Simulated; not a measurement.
# C_Li (+2) in a 54-atom cell of LiF (Fm-3m), part 2 of 2

Wanted: the geometry of C_Li at charge +2 in LiF (Fm-3m), and the states that it brings. We take a cell of 54 host atoms with 1 Li taken out and 1 C put in.

Plane-wave PAW DFT, PBEsol; relaxation and single points of a defect supercell at fixed charge in a uniform background.

So far. Step 2 (Relaxing the atoms, PBEsol): Among the atoms that came to bonding distance: F32–C51 1.35 Å (from 2.00); F44–C51 1.35 Å (from 2.00); F50–C51 1.35 Å (from 2.00).

## Step 3: Single point on the relaxed structure

Level of this step: plane-wave PAW DFT, PBEsol; single point of a charged defect supercell on the structure relaxed with PBEsol; PAW set soft_1.

The relaxed structure is kept and the sampling changed to a 2×2×2 shifted mesh. This run also reports how far each state near the gap is spread, and the spin density at the nuclei.

The sampling is now a 2×2×2 shifted mesh.

qp2_M1.point/input.yaml reads:

```yaml
crystal:
  checkpoint: "../qp2_M1.relax.run"
  host: checkpoint
total_charge: 2
basis:
  ecutwfc: 420
  xc_grid: 2
hamiltonian:
  xc: pbesol
  pseudopotentials: { kind: paw, paw: { folder: soft_1 }, xc_functional: pbe }
kpoints:
  mp_grid: { grid: [2, 2, 2], shift: [0.5, 0.5, 0.5] }
magnetization:
  spin_polarized: true
  initial_magnetization: 1
  spin_locking: { lock_magnetization: hard }
scf:
  occupations: { method: fermi_dirac, width: 0.01 }
  max_iter: 60
output:
  forces: true
  eigenvalues: true
  charged_corrections:
    epsilon: 2.09
    static_epsilon: 9.46
    defect_position: [0.666667, 0.666667, 0.333333]
  eigenstates: { localisation: true }
  populations: true
  efg: {}
  band_densities: [{ bands: [v1, v1] }, { bands: [c1, c1] }]
  write_density: true
  write_potential: true
  volumetric_format: npy
  elf: true
checkpoint:
  read: "../qp2_M1.relax.run"
  write: "../qp2_M1.point.run"
  compress: false
  write_wavefunctions: false
  write_every: 100000
```

The run is started by

```bash
> dft run input.yaml --threads 4 --pin off --max-ram 7536MiB --backend cpu --events-out ev --progress --plain --runs-dir out
```

Numbers of over 12 decimals in the logs are rounded to 6 here.

Output:

```text
[...]
crystal.checkpoint: the structure is that of <dir>, a `relax` run, at its step 10: its result, under pbesol at a charge of 2 e; 54 atoms read, 0 with a starting moment; crystal.structure_sha256 for this input is
[...]
Crystal: 54 atoms, lattice volume = 434.138 Å³
Basis set: ecut = 420 eV, 8441 PW (Γ), exchange–correlation on 120×120×120 points (8 copies of the dense FFT grid, shifted against one another)
Bands: 189, of which v1, the nominal top of the filled ones, is band 135 counted from 1 (134 counted from 0)
Symmetry: 1 space group operations
[...]
k-points: 4 of 8 (time reversal used)
[...]
Stability of the state it starts from, as read at its close in the collinear treatment: not read negative (Ritz values of 1 − χ₀K, real part plus size of imaginary part, from 1.0 to 1.1, by its mixing steps under no symmetry); [...]
Starting moments: Σ|m| = 1 μB on 54 of 54 sites; this step starts from the density that it was given
[...]
iter 1 solved again at ethr=7.51e-7 eV; its pass at ethr=3.10e-3 eV (dr2=2.02e-3 eV) is discarded
[...]
SCF iter   6: F=-27219.951498 eV  HF=-27219.951498 eV  |F-HF|=9.34e-9  |Δ(HF+E_count)|=   4.17e-8  Δρ=1.30e-6 (↑1.28e-6 ↓1.30e-6)  dr2=2.63e-8  dr2_m=3.71e-10  M=1.000 μB ∫|m|=1.044 μB  ethr=3.72e-11  ⟨swp⟩=12.5  Hψ=8826  notcnv=0
SCF 1 converged in 6 iterations: F = -27219.951498 eV  dr2 = 2.63e-8
[...]
SCF converged after 6 iterations
[...]
Magnetization: 1.0000 μB (135.0000 up, 134.0000 down)
Absolute magnetization: 1.0447 μB (∫|ρ↑−ρ↓|, with the PAW one-centre terms)
[...]
Per-site moments (μB) at R_I (Å): [(6.072514877138191e-5, 0.764235), (1.4081604485214198e-5, 0.826909), (-9.370613476724883e-7, 0.826909), [... 51 left out ...]
Free energy (F): -27219.951498 eV
[...]
Internal energy: -27219.951498 eV  (E = F + TS)
E sigma→0 (E₀):  -27219.951498 eV
Fermi energy:    3.895391 (↑ 6.206655, ↓ 3.093595) eV
[...]
--- Forces (eV/Å), atoms counted from 1 ---
  atom   1  Li    -0.00101914    -0.00172696    -0.00746165
  atom   2  F     -0.00058688    -0.00044601     0.00262554
  [... 25 atoms left out ...]
  atom  28  F      0.01234335     0.01116633     0.01413702
  [... 3 atoms left out ...]
  atom  32  F      0.00870417    -0.04463524    -0.01078531
  [... 1 atom left out ...]
  atom  34  F     -0.01106803    -0.00339316    -0.01026647
  atom  35  Li     0.00138487    -0.00213545    -0.00307147
  [... 8 atoms left out ...]
  atom  44  F     -0.04676775     0.00980916    -0.01196704
  [... 1 atom left out ...]
  atom  46  F     -0.00360426    -0.01007797    -0.01056631
  atom  47  Li    -0.00315899     0.00086886    -0.00057185
  [... 2 atoms left out ...]
  atom  50  F      0.01337923     0.00937158     0.05108190
  atom  51  C      0.01535667     0.01899110    -0.01479993
  [... 1 atom left out ...]
  atom  53  Li     0.00457263     0.00659299     0.00478742
  [... 1 atom left out ...]
  max |Σ_I F_I| component: 1.27e-4 eV/Å
--- PAW observables at the nuclei: V_zz in 10²¹ V/m², potentials from the cell's mean, atoms counted from 1 ---
  [... 54 lines on atoms farther from the defect left out ...]
  atom  28  F  V_zz =    +0.705809   η = 0.0865   by run symmetry: allowed
            electrostatic potential = -735.113149 V   contact ρ = 3115.293322 e/Å³   contact ρ_s (e/Å³): all electrons +0.235319, valence +0.336248
  [... 6 lines on atoms farther from the defect left out ...]
  atom  32  F  V_zz =   +25.130145   η = 0.0223   by run symmetry: allowed
[...]
atom  34  F  V_zz =    +0.699409   η = 0.0795   by run symmetry: allowed
[...]
atom  35  Li V_zz =    +0.050503   η = 0.2084   by run symmetry: allowed
[...]
atom  44  F  V_zz =   +25.131093   η = 0.0224   by run symmetry: allowed
[...]
atom  46  F  V_zz =    +0.694518   η = 0.0771   by run symmetry: allowed
[...]
atom  47  Li V_zz =    +0.050629   η = 0.2156   by run symmetry: allowed
[...]
atom  50  F  V_zz =   +25.137268   η = 0.0228   by run symmetry: allowed
[...]
atom  51  C  V_zz =    -5.190269   η = 0.0003   by run symmetry: allowed
[...]
atom  53  Li V_zz =    +0.050496   η = 0.1823   by run symmetry: allowed
[...]
--- Charged-cell corrections in eV (Makov–Payne, q = +2.000 e, ε = 2.090 of the electrons, 9.460 with the ions) ---
[...]
E_corr1          = +5.256127  (monopole, q²α_M/2εL)
  F Makov-Payne    = n/a  (the rows are of the electrons' constant alone; dft place-levels tells what screens the charge)
[...]
--- Band table (eV; the first three rows and the last of 8) ---
[...]
[... further k-points left out ...]
--- Löwdin populations: 54 sites ---
  site symbol       q [e]    m [muB]
     0     Li      2.2077     0.0004
     1      F      7.7093     0.0001
  [... 25 atoms left out ...]
    27      F      7.6856     0.0449
  [... 3 atoms left out ...]
    31      F      7.1860     0.0402
  [... 1 atom left out ...]
    33      F      7.6858     0.0447
    34     Li      2.2160    -0.0001
  [... 8 atoms left out ...]
    43      F      7.1859     0.0402
  [... 1 atom left out ...]
    45      F      7.6859     0.0446
    46     Li      2.2160    -0.0001
  [... 2 atoms left out ...]
    49      F      7.1858     0.0402
    50      C      3.2186     0.7095
  [... 1 atom left out ...]
    52     Li      2.2160    -0.0001
  [... 1 atom left out ...]
  spilling = 0.005892 (of n_electrons = 269.000000)
--- Band densities, each state counted as filled ---
  window                                       electrons  max residual (eV)  cut levels
  bands: [v1, v1]                    1.000000 + 1.000000             2.5e-4           0
  bands: [c1, c1]                    1.000000 + 1.000000             2.6e-4           0
```

Elapsed: 52 s, on 4 threads of Arm Neoverse V1, shared host; peak memory 1.9 GiB.

Under PBEsol at a 2×2×2 shifted mesh the largest force component on this structure is 0.05 eV/Å.

States next to the filling edge at the first k-point, on the run's own zero (eigenstates.tsv). The participation number counts the atoms that a state is spread over, of 54; bands count from 0.

```csv
spin,band,energy (eV),occupation,participation,largest share on,share
down,128,1.114,1.00,16.2,F2,0.15
down,129,1.115,1.00,17.8,F40,0.12
down,130,1.131,1.00,11.3,F14,0.20
down,131,1.132,1.00,11.8,F52,0.19
down,132,1.192,1.00,18.9,F30,0.13
down,133,1.237,1.00,13.8,F46,0.13
down,134,4.943,0.00,2.8,C51,0.58
down,135,9.703,0.00,22.8,C51,0.11
down,136,10.448,0.00,12.0,C51,0.21
down,137,10.618,0.00,10.2,C51,0.25
down,138,11.375,0.00,32.0,C51,0.11
up,129,1.106,1.00,15.0,F2,0.15
up,130,1.128,1.00,12.3,F52,0.19
up,131,1.129,1.00,10.3,F38,0.19
up,132,1.181,1.00,21.4,F30,0.10
up,133,1.207,1.00,17.3,F46,0.09
up,134,2.797,1.00,3.8,C51,0.48
up,135,9.565,0.00,19.4,C51,0.14
up,136,10.061,0.00,7.5,C51,0.30
up,137,10.144,0.00,6.1,C51,0.36
up,138,11.286,0.00,27.9,C51,0.13
up,139,11.612,0.00,44.4,C51,0.05
```

Under PBEsol at the first k-point of a 2×2×2 shifted mesh, the highest filled state is spin up, spread over 4 of 54 atoms, and the lowest empty one, 2.15 eV above it, is spin down, spread over 3 of 54 atoms.

Valence electrons by atom (Löwdin), nearest atoms first, with the excess over far atoms of the same element, which can also hold differences between inequivalent host sites (the log counts sites from 0):

```csv
atom,distance from the centre (Å),electrons,excess
C51,0.45,3.219,-
F50,1.57,7.186,-0.530
F44,1.58,7.186,-0.530
F32,1.59,7.186,-0.530
F46,2.08,7.686,-0.030
F34,2.09,7.686,-0.030
F28,2.11,7.686,-0.030
Li53,2.71,2.216,0.002
```

The largest moments in the atoms' spheres: C51 0.31, F28 0.05, F34 0.05, F46 0.05, F32 0.04, F44 0.04 μB.

Contact couplings A = (2/3) μ0 ge μB gN μN ρs / (2S h), for each element's most abundant magnetic isotope:

```csv
atom,isotope,distance from the centre (Å),contact spin density (e/Å³),A (MHz)
C51,13C,0.45,6.81,1133.8
F32,19F,1.59,0.422,263.3
F44,19F,1.58,0.422,263.1
F50,19F,1.57,0.422,263.0
F28,19F,2.11,0.235,146.7
F34,19F,2.09,0.234,146.2
F46,19F,2.08,0.233,145.5
F54,19F,3.36,0.0233,14.5
F22,19F,4.49,0.00447,2.8
F10,19F,4.48,0.00446,2.8
```

Spin density in the ac plane at fractional y = 0.667, through the centre, with atoms of Li and C within 0.45 Å of it.

Values in units of 1e-1 e/Å³, 13 rows by 16 columns, each cell a mean:
```
0.0 0.0 0.0 0.0 0.0 0.0 0.0 0.0 0.0 0.0 0.0 0.0 0.0 0.0 0.0 0.0
0.0 0.0 0.0 0.0 0.0 0.0 0.0 0.0 0.0 0.0 0.0 0.0 0.0 0.0 0.0 0.0
0.0 0.0 0.0 0.0 0.0 0.0 0.0 0.0 0.0 0.0 0.0 0.0 0.0 0.0 0.0 0.0
0.0 0.0 0.0 0.0 0.0 0.0 0.0 0.0 0.0 0.0 0.0 0.0 0.0 0.0 0.0 0.0
0.0 0.0 0.0 0.0 0.0 0.0 0.0 0.0 0.0 0.0 0.0 0.0 0.0 0.0 0.0 0.0
0.0 0.0 0.0 0.0 0.0 0.0 0.0 0.0 0.0 0.0 0.0 0.0 0.0 0.0 0.0 0.0
0.0 0.0 0.0 0.0 0.0 0.0 0.0 0.0 0.0 0.1 0.1 0.0 0.0 0.0 0.0 0.0
0.0 0.0 0.0 0.0 0.0 0.0 0.0 0.0 0.2 1.2 1.9 0.7 0.0 0.0 0.0 0.0
0.0 0.0 0.0 0.0 0.0 0.0 0.0 0.0 0.1 1.7 8.2 6.1 0.7 0.0 0.0 0.0
0.0 0.0 0.0 0.0 0.0 0.0 0.0 0.0 0.0 0.1 1.5 2.4 0.5 0.0 0.0 0.0
0.0 0.0 0.0 0.0 0.0 0.0 0.0 0.0 0.0 0.0 0.0 0.3 0.2 0.0 0.0 0.0
0.0 0.0 0.0 0.0 0.0 0.0 0.0 0.0 0.0 0.0 0.0 0.0 0.0 0.0 0.0 0.0
0.0 0.0 0.0 0.0 0.0 0.0 0.0 0.0 0.0 0.0 0.0 0.0 0.0 0.0 0.0 0.0
```
Columns run along a (8.5 Å), rows up along c (8.5 Å). Atoms in or near the plane, at fractional coordinates: Li at (0.04, 0.96), Li at (0.01, 0.35), Li at (0.00, 0.67), Li at (0.33, 0.00), Li at (0.32, 0.35), Li at (0.35, 0.65), Li at (0.66, 0.96), C at (0.69, 0.27), Li at (0.66, 0.65).

ELF of down spins in the ac plane at fractional y = 0.667, through the centre, with atoms of Li and C within 0.45 Å of it. It is the smooth field of the valence electrons, not physical close to the nuclei.

Values, 13 rows by 16 columns, each cell a mean:
```
0.75 0.52 0.05 0.10 0.09 0.50 0.30 0.04 0.09 0.09 0.70 0.59 0.04 0.18 0.16 0.10
0.06 0.10 0.04 0.16 0.11 0.03 0.05 0.05 0.13 0.14 0.06 0.10 0.04 0.12 0.23 0.09
0.05 0.16 0.12 0.05 0.04 0.03 0.14 0.19 0.07 0.05 0.03 0.07 0.17 0.09 0.05 0.04
0.32 0.06 0.09 0.04 0.16 0.40 0.09 0.11 0.07 0.10 0.42 0.11 0.08 0.08 0.04 0.47
0.81 0.14 0.05 0.06 0.16 0.80 0.53 0.03 0.05 0.09 0.76 0.64 0.03 0.06 0.05 0.40
0.08 0.04 0.08 0.21 0.11 0.08 0.13 0.03 0.12 0.11 0.07 0.13 0.03 0.14 0.20 0.06
0.05 0.13 0.09 0.08 0.09 0.04 0.09 0.09 0.05 0.08 0.04 0.06 0.11 0.07 0.10 0.07
0.20 0.09 0.13 0.03 0.27 0.20 0.06 0.10 0.07 0.13 0.18 0.10 0.09 0.09 0.03 0.27
0.86 0.16 0.04 0.03 0.46 0.87 0.16 0.03 0.10 0.32 0.28 0.28 0.23 0.08 0.03 0.46
0.15 0.05 0.08 0.18 0.08 0.15 0.06 0.04 0.25 0.37 0.35 0.25 0.44 0.34 0.22 0.04
0.09 0.15 0.07 0.14 0.13 0.04 0.12 0.13 0.10 0.22 0.16 0.37 0.42 0.19 0.22 0.06
0.07 0.24 0.19 0.04 0.05 0.04 0.12 0.26 0.13 0.03 0.03 0.12 0.32 0.18 0.05 0.02
0.45 0.10 0.07 0.03 0.39 0.77 0.17 0.07 0.06 0.11 0.46 0.11 0.05 0.05 0.02 0.16
```
Columns run along a (8.5 Å), rows up along c (8.5 Å). Atoms in or near the plane, at fractional coordinates: Li at (0.04, 0.96), Li at (0.01, 0.35), Li at (0.00, 0.67), Li at (0.33, 0.00), Li at (0.32, 0.35), Li at (0.35, 0.65), Li at (0.66, 0.96), C at (0.69, 0.27), Li at (0.66, 0.65).

Electrostatic potential energy in the ac plane at fractional y = 0.667, through the centre, with atoms of Li and C within 0.45 Å of it. With pseudopotentials it is smooth inside the atoms' cores, unlike the true potential.

Values in eV, 13 rows by 16 columns, each cell a mean:
```
-26 -21   2   7   0 -17 -13   4   7  -2 -25 -21   2   7   7  -2
  0  -5   3   7   8   6   4   6   8   7   0  -5   3   7   8   7
  6   7   7   6   6   7   8   8   7   6   6   6   7   7   6   5
-11   4   8   6  -7 -13   1   7   6  -5 -14  -1   7   7   0 -17
-26  -6   7   7  -4 -26 -19   3   7  -2 -25 -21   2   8   5 -14
 -1   1   7   8   7   0  -5   4   8   7   1  -5   3   8   8   5
  7   7   7   6   6   7   7   8   8   8   8   8   7   8   7   6
 -7   5   7   1 -12  -7   5   8   8   6   5   7   8   7   2 -12
-27  -7   6   4 -17 -27  -5   6   6  -2 -24 -18   1   6   4 -15
 -4  -1   6   8   4  -4  -1   5   6   0 -24 -32 -20   2   6   4
  7   7   8   8   8   7   7   7   7   5   0 -12 -11   1   5   7
  6   8   8   6   0   2   7   8   7   4   4   4   3   4   5   4
-15  -1   7   5 -15 -25  -5   7   6  -6 -15  -2   6   7   5  -6
```
Columns run along a (8.5 Å; values clipped at the 3rd and 97th percentile), rows up along c (8.5 Å). Atoms in or near the plane, at fractional coordinates: Li at (0.04, 0.96), Li at (0.01, 0.35), Li at (0.00, 0.67), Li at (0.33, 0.00), Li at (0.32, 0.35), Li at (0.35, 0.65), Li at (0.66, 0.96), C at (0.69, 0.27), Li at (0.66, 0.65).

From the caveats of place-levels on the PBEsol run of this state at a 2×2×2 shifted mesh, each cut to its opening words:

- charge +2 (1 μB): it parts from the run at its places by a charge that spreads by about 1.5 Å along one vector (1.2 Å or more is wide), by its potential at epsilon 2.09, taken [...]
- charge +2 (1 μB): its alignment with the host at atomic sites is doubtful: the cell is too small to show whether the defect's potential has decayed: take a larger one

## Step 4: Outcome

| Property | Result |
| --- | --- |
| charge | +2 |
| total moment | 1.00 μB, locked in the input |
| energy gained in the first finished relaxation of this state as set up | 4.59 eV, from the randomly displaced start |
| largest displacement from the ideal sites | 0.45 Å |
| neighbours of C51 | F 1.35, F 1.35, F 1.35, F 2.37, F 2.37, F 2.38 Å |
| correction by place-levels, image charge and alignment (PBEsol) | 1.39 eV |
| move of C51 off its site | 0.45 Å |
| highest filled state at the first k-point | spin up, spread over 4 of 54 atoms |
| lowest empty state at the first k-point | 2.15 eV above it, spin down, spread over 3 of 54 atoms |
| largest contact hyperfine coupling | 1134 MHz (13C, C51) |

What this shows: At charge +2 the cell relaxes by 4.59 eV from its start (a figure that depends in part on that start) in its first finished relaxation; after the last one (PBEsol) atoms stand up to 0.45 Å from the ideal sites; at the first k-point the highest filled state is spread over 4 of 54 atoms and the lowest empty one lies 2.15 eV above it. place-levels (PBEsol) holds charge +2 at 1 μB, and puts (+2/+1) at 2.26 eV above the valence top, with a gap of 9.06 eV. The energy fell by 4.586 eV from the randomly displaced start; against the sites as typed, C51 ends farthest off, by 0.45 Å, once the mean shift is taken out. Against a neutral run at the same places, place-levels reads the difference in charge as wide (1.46 Å where it is widest against the cell, wide from 1.20 Å); the carrier so read can be that of either run. What this leaves open: the images are only 8.5 Å apart; PBEsol makes the gap too small and tends to spread out bound carriers.

[Logs are printed without paths, hosts, clocks, repeated set-up lines and the standing remarks that a program may print on its own settings, such as how far it seeks lower states.]

[Hosts, paths, dates, database ids (printed as entryN), source tags and the programs' standing remarks are cut or masked in the printed files.]

[A defect's name tells the site on which it was built; relaxed atoms can leave that site.]

[For some hosts the program warned that the k-mesh of the response run may be too coarse for force constants and the static dielectric constant; such warnings are not shown here.]
